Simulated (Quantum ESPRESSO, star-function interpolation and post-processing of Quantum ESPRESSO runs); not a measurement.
# Seebeck coefficient of band holes in rutile TiO₂ at 300 K from the valence-band masses

## What is wanted

A group that plans a thermoelectric leg, or wants to read a carrier density from a hot-probe measurement, needs the thermopower of p-type rutile at a given hole density. The case here is $p=3.00\times10^{18}\ \mathrm{cm^{-3}}$ at 300 K. Two things are asked: what the band-edge masses alone give, and how far the answer moves with the scattering law, which is not known beforehand.

## Model

Hole energies $E$ and the hole chemical potential $\mu$ are counted downward from the valence-band edge, and $q=+e$. The Boltzmann equation in the relaxation-time approximation gives

$$S=\frac{1}{qT}\,\frac{\int (E-\mu)\,g(E)\,v^2(E)\,\tau(E)\left(-\partial f/\partial E\right)dE}{\int g(E)\,v^2(E)\,\tau(E)\left(-\partial f/\partial E\right)dE}.$$

Here $g(E)$ is the density of states, $v$ the velocity, $\tau$ the relaxation time and $f$ the hole occupation. Three approximations follow.

1. The band is parabolic, so $g v^2\propto E^{3/2}$.
2. The relaxation time is a power law, $\tau\propto E^r$.
3. The holes are dilute, so $-\partial f/\partial E\propto e^{-E/k_BT}$.

The mean transported energy is then $(r+\tfrac52)k_BT$. With $\mu/k_BT=\eta=\ln(p/N_v)$ this becomes Pisarenko's relation,

$$S=\frac{k_B}{q}\left(r+\frac52-\ln\frac{p}{N_v}\right).$$

The masses enter only through the effective density of states $N_v$. An ellipsoidal valley with an isotropic $\tau$ therefore has an isotropic $S$, although its conductivity is anisotropic.

The bands are rigid and the acceptors fully ionised. The starting structure came from the Crystallography Open Database.

| quantity | symbol | value | unit | origin |
| --- | --- | --- | --- | --- |
| temperature | $T$ | 300 | K | chosen condition |
| hole density | $p$ | 3.00×10¹⁸ | cm⁻³ | chosen condition |
| longitudinal mass of the valence valley at the Γ point | $m_l$ | 4.20 | m₀ | computed [1] |
| transverse mass (twofold) of the valence valley at the Γ point | $m_t$ | 2.49 | m₀ | computed [1] |
| number of equivalent valleys in the zone | $g$ | 1 | – | computed [1] |
| fundamental gap, direct, from the Γ point to the Γ point (context) | $E_g$ | 1.92 | eV | computed [1] |
| measured gap of the crystal, as context (experimental band gap, quoted) | $E_g^{exp}$ | 3.03 | eV | measured [2] |

[1] Computed: Quantum ESPRESSO 7.5, DFT PBE, scalar-relativistic, plane waves, PseudoDojo norm-conserving pseudopotentials.

[2] Measured: "Polaron-induced phonon localization and stiffening in rutile TiO$_2$" (2016, arXiv:1612.05679); literature value quoted in passing in the theory discussion; measurement method and temperature not stated.

Constants: $k_B$ = 8.6173×10⁻⁵ eV/K; $h$ = 6.6261×10⁻³⁴ J s; $k_B$ = 1.3806×10⁻²³ J/K; $m_0$ = 9.1094×10⁻³¹ kg; $e$ = 1.6022×10⁻¹⁹ C.

## Working

The thermal energy is

$$k_BT=8.6173\times10^{-5}\ \mathrm{eV/K}\times300\ \mathrm{K}=0.02585\ \mathrm{eV}.$$

Even the computed gap, well below the measured one, is some seventy times larger. Thermally excited electrons can be ignored, and the gap itself does not enter $S$.

The density-of-states mass is the geometric mean of the three principal masses:

$$m_d=(4.20\times2.49^2)^{1/3}\,m_0=2.96\,m_0.$$

For the free-electron mass, with a factor $10^{-6}$ to pass from m⁻³ to cm⁻³,

$$N_0=2\left(\frac{2\pi m_0k_BT}{h^2}\right)^{3/2}
=2\left(\frac{2.371\times10^{-50}}{(6.6261\times10^{-34})^2}\right)^{3/2}\times10^{-6}
=2.509\times10^{19}\ \mathrm{cm^{-3}}.$$

With one valley, $g=1$,

$$N_v=g\left(\frac{m_d}{m_0}\right)^{3/2}N_0=2.96^{3/2}\times2.509\times10^{19}=1.28\times10^{20}\ \mathrm{cm^{-3}}.$$

The reduced density is

$$u=\frac{p}{N_v}=\frac{3.000\times10^{18}}{1.28\times10^{20}}=0.02344.$$

The Joyce–Dixon series gives the reduced Fermi level with its small degeneracy terms:

$$\eta=\ln u+\frac{u}{\sqrt8}-\left(\frac{\sqrt3}{9}-\frac{3}{16}\right)u^2
=-3.753+0.008287-2.720\times10^{-6}=-3.745.$$

The unit of thermopower is

$$\frac{k_B}{e}=\frac{1.3806\times10^{-23}}{1.6022\times10^{-19}}\ \mathrm{V/K}=86.17\ \mathrm{\mu V/K}.$$

**Constant relaxation time, $r=0$.**

$$S_0=86.17\,(2.5-\ln0.02344)=538.8\ \mathrm{\mu V/K}.$$

To test the dilute limit, the normalised Fermi integrals are expanded as $F_j(\eta)\approx e^\eta-e^{2\eta}/2^{j+1}$. The transported energy in units of $k_BT$ becomes $\tfrac52F_{3/2}/F_{1/2}\approx\tfrac52\left(1+e^\eta/4\sqrt2\right)$, and

$$S_1=86.17\left[2.5\left(1+\frac{0.02364}{4\sqrt2}\right)+3.745\right]=539.0\ \mathrm{\mu V/K}.$$

Degeneracy does not matter at this density.

**Acoustic-phonon law, $r=-\tfrac12$.**

$$S_{ac}=86.17\,(2-\ln0.02344)=495.8\ \mathrm{\mu V/K}.$$

The drop of 43.0 μV/K from $S_0$ is, to rounding, half of $k_B/e$, as the formula requires.

**Change of density.** At fixed $r$, each tenfold increase of $p$ lowers $S$ by

$$\Delta S_{10}=86.17\,\ln10=198.4\ \mathrm{\mu V/K},$$

as long as $p$ stays well below $N_v$.

## Comparison with full-band transport

The reference is a Boltzmann calculation on the complete interpolated bands. It rests on the same PBE electronic structure, so it tests the parabolic model and not the functional. The values of $S$ are means over the crystal axes. For the second scattering law the reference takes $\tau$ inversely proportional to the full density of states, which for a parabolic band is the same as $\tau\propto E^{-1/2}$.

| quantity | this estimate | held against | unit | estimate less reference |
| --- | --- | --- | --- | --- |
| S at constant τ (r = 0) | 539.0 | 512.2 (a) | μV/K | +27 (+5.2 %) |
| reduced Fermi level η | −3.745 | −3.48 (a) | – | −0.27 |
| S for τ ∝ E^{−1/2} | 495.8 | 477.1 (a) | μV/K | +19 (+3.9 %) |

(a) Full calculation: star-function interpolation and post-processing of Quantum ESPRESSO runs, DFT PBE, scalar-relativistic, plane waves, PseudoDojo norm-conserving pseudopotentials.

## Answer and its doubt

For holes that move in the band, $S$ is positive and close to 0.5 mV/K. The scattering law is the largest doubt within this picture. Rutile is strongly polar, and its optical phonons follow no single power law at room temperature. An uncertainty of about one half in $r$ is reasonable, which means roughly 40 μV/K either way. A mass error of a tenth would shift $S$ by only about 12 μV/K, because the mass stands inside a logarithm.

A larger reservation concerns the carriers themselves. Holes in titania can localise on oxygen, and native donors make p-type doping difficult. If the holes hop as small polarons, the relation above does not apply. Phonon drag is also left out.

## What would improve the number

- Bands computed on a fine mesh within a few $k_BT$ of Γ would settle the density of states.
- A calculated electron–phonon relaxation time would replace the assumed $r$.
- Seebeck and Hall measurements on the same p-type crystal, over a range of temperature, would show whether the holes are band-like. A thermally activated mobility would speak for hopping.

## What the miss says about rutile

The estimate is too high by 27 μV/K at constant $\tau$. The difference in $\eta$ accounts for about 23 μV/K of this, as shown by multiplying it by $-k_B/e$. The full bands thus hold about a quarter fewer effective states than the edge masses imply. The remaining 4 μV/K or so comes from the transported energy. For the other scattering law that remainder is about as small and has the opposite sign.

This rules out the usual suspects as the main cause. Further valleys, deeper bands, or a mass that grows away from the edge would all add states and make the estimate too low. A parabola with a density-of-states mass about one sixth smaller would account for most of the miss, since the transported energy of a parabolic band contains no mass.

Two origins of the lighter mass suggest themselves, both conjectured. The real band may be flattest right at Γ and steepen within the thermal range. Or the interpolation may have made it too steep: the bands were computed on a 10 × 10 × 14 mesh, whose step, roughly 0.15 Å⁻¹, is comparable with the wave vector of a thermal hole this heavy. Until the finer mesh is run, the 5 % miss cannot be assigned to rutile itself. What is shown is that its heavy valence edge behaves nearly as a single parabolic valley for the thermopower, with the effective mass as the uncertain part.

Measured cost of this study's runs, whether or not they are used above (Quantum ESPRESSO's pw.x, PBE, TiO2, 6 atoms, cutoff 84 Ry), all on 4 MPI ranks of Intel Xeon at 2.70GHz, shared host:

| run | k-mesh | dense mesh | wall time |
| --- | --- | --- | --- |
| SCF | 6×6×10 | – | 1.8 min |
| states at fixed density | 10×10×14 | 10×10×14 | 63 s |
| bands at fixed density | – | – | 98 s |

Each time is that of one step. Some steps read the files of earlier runs, which need not all be listed here.
